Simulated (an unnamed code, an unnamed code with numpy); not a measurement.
# AgBr: band edges against volume, part 2 of 2

Wanted: the band edges of AgBr over a range of volumes. The cell was relaxed beforehand at this level; its volume lies 8.0 % under that of the starting entry.

unnamed code; DFT LDA, scalar-relativistic, plane waves, PAW.

So far, gap on the ground-state mesh (eV): step 2 (tight relaxation) 0.382; step 3 (another volume, V/V0 1.06) 0.375; step 5 (effective masses, V/V0 1.06) 0.375; step 8 (effective masses, V/V0 1.03) 0.376; step 11 (effective masses, V/V0 0.97) 0.394.

The database entry behind the starting cell differs from later determinations by our own check (about 0.6 % short of the room-temperature cell), so it need not match the best structure at ambient conditions.

## Step 13: Bands over the whole zone, band mesh 16×16×16, V/V0 0.94

input.yaml reads:

```yaml
crystal:
  lattice:
    - [0.0, 2.7349100081, 2.7349100081]
    - [2.7349100081, 0.0, 2.7349100081]
    - [2.7349100081, 2.7349100081, 0.0]
  atoms:
    - { symbol: Ag, position: [0.0, 0.0, 0.0] }
    - { symbol: Br, position: [0.5, 0.5, 0.5] }
kpoints:
  mp_grid: { grid: [10, 10, 10] }
  band_path:
    path:
      - [[0.0, 0.0, 0.0], [0.5, 0.0, 0.5], [0.625, 0.25, 0.625]]
      - [[0.375, 0.375, 0.75], [0.0, 0.0, 0.0], [0.5, 0.5, 0.5], [0.5, 0.25, 0.75], [0.5, 0.0, 0.5]]
    npoints: 8
hamiltonian:
  xc: lda
scf:
  occupations: { method: gaussian, width: 0.01 }
  n_extra_bands: 8
output:
  eigenvalues: true
  boltztrap: { nscf_kmesh: [16, 16, 16] }
checkpoint:
  read: start.run
  write: ck
  compress: false
  write_wavefunctions: false
  write_every: 100000
```

On the command line:

```sh
$ dft run input.yaml --threads 4 --pin off --max-ram 8192MiB --backend cpu --events-out ev --progress --plain --runs-dir out
```

Elapsed: 2 s, on 4 threads of Arm Neoverse V1, shared host; peak memory 0.31 GiB; 7 s of CPU time.

The electronic bands at the labelled points (eV, zero at the Fermi level of the run; v1 is the highest filled band, c1 the lowest empty one):

```
    point     v4     v3     v2     v1    c1    c2
        Γ  -3.79  -2.70  -2.70  -2.70  0.21  9.62
  halfway  -3.68  -2.57  -2.57  -2.29  3.16  6.30
        X  -3.56  -3.20  -3.20  -2.97  0.80  6.48
  halfway  -3.22  -3.14  -2.84  -2.80  1.31  6.51
        U  -3.27  -2.99  -2.75  -1.82  2.41  6.44
jump to K  -3.27  -2.99  -2.75  -1.82  2.41  6.44
  halfway  -3.45  -2.83  -2.47  -0.49  3.67  6.09
        Γ  -3.79  -2.70  -2.70  -2.70  0.21  9.62
  halfway  -3.58  -3.15  -1.23  -1.23  2.62  6.77
        L  -3.35  -2.92  -0.21  -0.21  2.85  6.07
  halfway  -3.34  -2.99  -1.75  -1.07  4.26  4.62
        W  -3.12  -3.11  -3.11  -2.30  3.63  6.76
  halfway  -3.20  -3.15  -3.14  -2.53  1.87  6.61
        X  -3.56  -3.20  -3.20  -2.97  0.80  6.48
```

The path shows an indirect gap of 0.41 eV (valence top at L, conduction bottom at Γ). The least direct gap is 2.90 eV.

## Step 14: Effective masses, V/V0 0.94

input.yaml, the sections that differ from step 13:

```yaml
kpoints:
  mp_grid: { grid: [10, 10, 10] }
output:
  eigenvalues: true
  eigenstates:
    kpoints:
      - [0.0, 0.0, 0.0]
      - [0.0, 0.003482196, 0.003482196]
      - [0.003482196, 0.0, 0.003482196]
      - [0.003482196, 0.003482196, 0.0]
      - [0.002462284, 0.002462284, 0.004924568]
      - [-0.002462284, 0.002462284, 0.0]
      - [0.002462284, 0.004924568, 0.002462284]
      - [-0.002462284, 0.0, 0.002462284]
      [... 151 more points cut here ...]
# crystal, hamiltonian, scf, checkpoint: as in step 13
```

Elapsed: 2 s, on 4 threads; peak memory 0.32 GiB.

Principal masses from central differences at 0.008 and 0.03 1/Å; none where several bands meet, where no mass tensor could be fitted or where the gap at the point is too small for a parabola. Band extrema:

```
      band  point  k1    k2    k3  valleys in the zone  degeneracy  E - E_VBM (eV)  direct gap there (eV)  m1 (m_e)  m2 (m_e)  m3 (m_e)  DOS mass of one valley (m_e)  conductivity mass (m_e)  non-parabolicity (1/eV)
conduction      Γ   0     0     0                    1           1          0.4122                  2.902     0.176     0.176     0.176                         0.176                    0.176                        -
conduction      X   0  -0.5  -0.5                    3           1           1.007                  3.772     0.277     0.277     0.461                         0.329                     0.32                        -
   valence      L   0     0  -0.5                    4           2               0                   3.06         -         -         -                             -                        -                        -
```

At V/V0 = 0.94 the gap is 0.41 eV, from L to Γ, against 0.39 eV (L to Γ) at 0.97.

## Step 15: Another volume, V/V0 0.9

The cell differs from the one that the last finished run ended in (a 3.868 → 3.812 Å, b 3.868 → 3.812 Å, c 3.868 → 3.812 Å).

input.yaml reads:

```yaml
crystal:
  lattice:
    - [0.0, 2.6955533129, 2.6955533129]
    - [2.6955533129, 0.0, 2.6955533129]
    - [2.6955533129, 2.6955533129, 0.0]
  atoms:
    - { symbol: Ag, position: [0.0, 0.0, 0.0] }
    - { symbol: Br, position: [0.5, 0.5, 0.5] }
kpoints:
  mp_grid: { grid: [10, 10, 10] }
hamiltonian:
  xc: lda
scf:
  occupations: { method: gaussian, width: 0.02 }
output:
  forces: true
  stress: true
  eigenvalues: true
```

Wall time 0.73 s (4 threads); peak memory 0.31 GiB.

The run ends at a pressure of 8.80 GPa.

## Step 16: Band mesh and path, band mesh 16×16×16, V/V0 0.9

input.yaml, the sections that differ from step 15:

```yaml
kpoints:
  mp_grid: { grid: [10, 10, 10] }
  band_path:
    path:
      - [[0.0, 0.0, 0.0], [0.5, 0.0, 0.5], [0.625, 0.25, 0.625]]
      - [[0.375, 0.375, 0.75], [0.0, 0.0, 0.0], [0.5, 0.5, 0.5], [0.5, 0.25, 0.75], [0.5, 0.0, 0.5]]
    npoints: 8
scf:
  occupations: { method: gaussian, width: 0.01 }
  n_extra_bands: 8
output:
  eigenvalues: true
  boltztrap: { nscf_kmesh: [16, 16, 16] }
checkpoint:
  read: start.run
  write: ck
  compress: false
  write_wavefunctions: false
  write_every: 100000
# crystal, hamiltonian: as in step 15
```

The job ended after 2 s (4 threads; peak memory 0.31 GiB; 6.8 s of CPU time).

Electronic bands along the path, in eV, zero at the Fermi level of the run; v1 is the highest filled band, c1 the lowest empty one:

```
    point     v4     v3     v2     v1    c1    c2
        Γ  -4.07  -2.90  -2.90  -2.90  0.22  9.59
  halfway  -3.94  -2.75  -2.75  -2.43  3.22  6.30
        X  -3.82  -3.42  -3.42  -3.14  0.67  6.38
  halfway  -3.44  -3.36  -3.02  -3.01  1.21  6.42
        U  -3.50  -3.20  -2.93  -1.97  2.35  6.40
jump to K  -3.50  -3.20  -2.93  -1.97  2.35  6.40
  halfway  -3.69  -3.02  -2.65  -0.54  3.74  6.09
        Γ  -4.07  -2.90  -2.90  -2.90  0.22  9.59
  halfway  -3.84  -3.37  -1.33  -1.33  2.66  6.75
        L  -3.58  -3.12  -0.22  -0.22  2.69  5.94
  halfway  -3.58  -3.20  -1.88  -1.18  4.28  4.52
        W  -3.33  -3.33  -3.31  -2.49  3.69  6.75
  halfway  -3.42  -3.36  -3.34  -2.72  1.80  6.53
        X  -3.82  -3.42  -3.42  -3.14  0.67  6.38
```

The path shows an indirect gap of 0.45 eV (valence top at L, conduction bottom at Γ). The least direct gap is 2.91 eV.

## Step 17: Curvature at the band edges, V/V0 0.9

input.yaml, the sections that differ from step 16:

```yaml
kpoints:
  mp_grid: { grid: [10, 10, 10] }
output:
  eigenvalues: true
  eigenstates:
    kpoints:
      - [0.0, 0.0, 0.0]
      - [0.0, 0.003432085, 0.003432085]
      - [0.003432085, 0.0, 0.003432085]
      - [0.003432085, 0.003432085, 0.0]
      - [0.002426851, 0.002426851, 0.004853701]
      - [-0.002426851, 0.002426851, 0.0]
      - [0.002426851, 0.004853701, 0.002426851]
      - [-0.002426851, 0.0, 0.002426851]
      [... 151 more points cut here ...]
# crystal, hamiltonian, scf, checkpoint: as in step 16
```

The job ended after 1.9 s (4 threads; peak memory 0.31 GiB).

Principal masses from central differences at 0.008 and 0.03 1/Å; none where several bands meet, where no mass tensor could be fitted or where the gap at the point is too small for a parabola. Band extrema:

```
      band  point  k1    k2    k3  valleys in the zone  degeneracy  E - E_VBM (eV)  direct gap there (eV)  m1 (m_e)  m2 (m_e)  m3 (m_e)  DOS mass of one valley (m_e)  conductivity mass (m_e)  non-parabolicity (1/eV)
conduction      Γ   0     0     0                    1           1          0.4481                  3.119     0.177     0.177     0.177                         0.177                    0.177                        -
conduction      X   0  -0.5  -0.5                    3           1          0.8934                  3.805      0.27      0.27     0.467                         0.324                    0.314                        -
   valence      L   0     0  -0.5                    4           2               0                  2.909         -         -         -                             -                        -                        -
```

At V/V0 = 0.9 the gap is 0.45 eV, from L to Γ, against 0.41 eV (L to Γ) at 0.94.

## Step 18: Another volume, V/V0 0.85

The cell differs from the one that the last finished run ended in (a 3.812 → 3.740 Å, b 3.812 → 3.740 Å, c 3.812 → 3.740 Å).

input.yaml reads:

```yaml
crystal:
  lattice:
    - [0.0, 2.6446816254, 2.6446816254]
    - [2.6446816254, 0.0, 2.6446816254]
    - [2.6446816254, 2.6446816254, 0.0]
  atoms:
    - { symbol: Ag, position: [0.0, 0.0, 0.0] }
    - { symbol: Br, position: [0.5, 0.5, 0.5] }
kpoints:
  mp_grid: { grid: [10, 10, 10] }
hamiltonian:
  xc: lda
scf:
  occupations: { method: gaussian, width: 0.02 }
output:
  forces: true
  stress: true
  eigenvalues: true
```

It took 0.74 s on 4 threads; peak memory 0.31 GiB; 2.2 s of CPU time.

The run ends at a pressure of 15.76 GPa.

## Step 19: Bands over the whole zone, band mesh 16×16×16, V/V0 0.85

input.yaml, the sections that differ from step 18:

```yaml
kpoints:
  mp_grid: { grid: [10, 10, 10] }
  band_path:
    path:
      - [[0.0, 0.0, 0.0], [0.5, 0.0, 0.5], [0.625, 0.25, 0.625]]
      - [[0.375, 0.375, 0.75], [0.0, 0.0, 0.0], [0.5, 0.5, 0.5], [0.5, 0.25, 0.75], [0.5, 0.0, 0.5]]
    npoints: 8
scf:
  occupations: { method: gaussian, width: 0.01 }
  n_extra_bands: 8
output:
  eigenvalues: true
  boltztrap: { nscf_kmesh: [16, 16, 16] }
checkpoint:
  read: start.run
  write: ck
  compress: false
  write_wavefunctions: false
  write_every: 100000
# crystal, hamiltonian: as in step 18
```

Wall time 1.9 s (4 threads); peak memory 0.31 GiB; 6.6 s of CPU time.

## Step 20: Effective masses, V/V0 0.85

input.yaml, the sections that differ from step 19:

```yaml
kpoints:
  mp_grid: { grid: [10, 10, 10] }
output:
  eigenvalues: true
  eigenstates:
    kpoints:
      - [0.0, 0.0, 0.0]
      - [0.0, 0.003367313, 0.003367313]
      - [0.003367313, 0.0, 0.003367313]
      - [0.003367313, 0.003367313, 0.0]
      - [0.00238105, 0.00238105, 0.0047621]
      - [-0.00238105, 0.00238105, 0.0]
      - [0.00238105, 0.0047621, 0.00238105]
      - [-0.00238105, 0.0, 0.00238105]
      [... 151 more points cut here ...]
# crystal, hamiltonian, scf, checkpoint: as in step 19
```

Elapsed: 2 s, on 4 threads; peak memory 0.31 GiB; 6.9 s of CPU time.

At V/V0 = 0.85 the gap is 0.52 eV, from L to Γ, against 0.45 eV (L to Γ) at 0.9.

## Step 21: The series

This step: DFT LDA, scalar-relativistic, plane waves, PAW (unnamed code with numpy post-processing).

Series, by row:

```
V/V0  pressure (GPa)  gap (eV)  VBM  CBM  electron conductivity mass (m_e)  hole conductivity mass (m_e)
1.06           -3.16    0.3749    L    Γ                             0.174                         0.536
1.03           -1.73    0.3763    L    Γ                             0.174                         0.512
0.97            2.09    0.3941    L    Γ                             0.175                         0.473
0.94            4.61    0.4122    L    Γ                             0.176                         0.449
 0.9             8.8    0.4481    L    Γ                             0.177                         0.417
0.85           15.76    0.5159    L    Γ                              0.18                         0.379
```

Table of gap by pressure:

```
pressure (GPa)  gap (eV)
         -3.16     0.375
         -1.73     0.376
          2.09     0.394
          4.61     0.412
          8.80     0.448
         15.76     0.516
```

## Step 22: Results

```
V/V0, first and last                             : 1.06 and 0.85
pressure (GPa), first and last                   : -3.16 and 15.76
gap (eV), first and last                         : 0.3749 and 0.5159
electron conductivity mass (m_e), first and last : 0.174 and 0.18
hole conductivity mass (m_e), first and last     : 0.536 and 0.379
```

What this shows: A parabola through the 4 points from -3.2 to 4.6 GPa with the conduction minimum at Γ gives a gap of 0.38 eV and a slope of 4 meV/GPa at zero pressure. The gap opens with pressure over the whole range. A real crystal may change phase within this range. Semilocal functionals usually give gaps that are too small, and light masses that are too light along with them. Spin–orbit coupling is left out, which can shift and split bands of the heavier elements.

[Launcher and loader lines and one remark on files are left out of these logs.]

[Logs are printed without paths, hosts, clocks, repeated set-up lines and the standing remarks that a program may print on its own settings, such as how far it seeks lower states.]

[Hosts, paths, dates, database ids (printed as entryN), source tags and the programs' standing remarks are cut or masked in the printed files.]
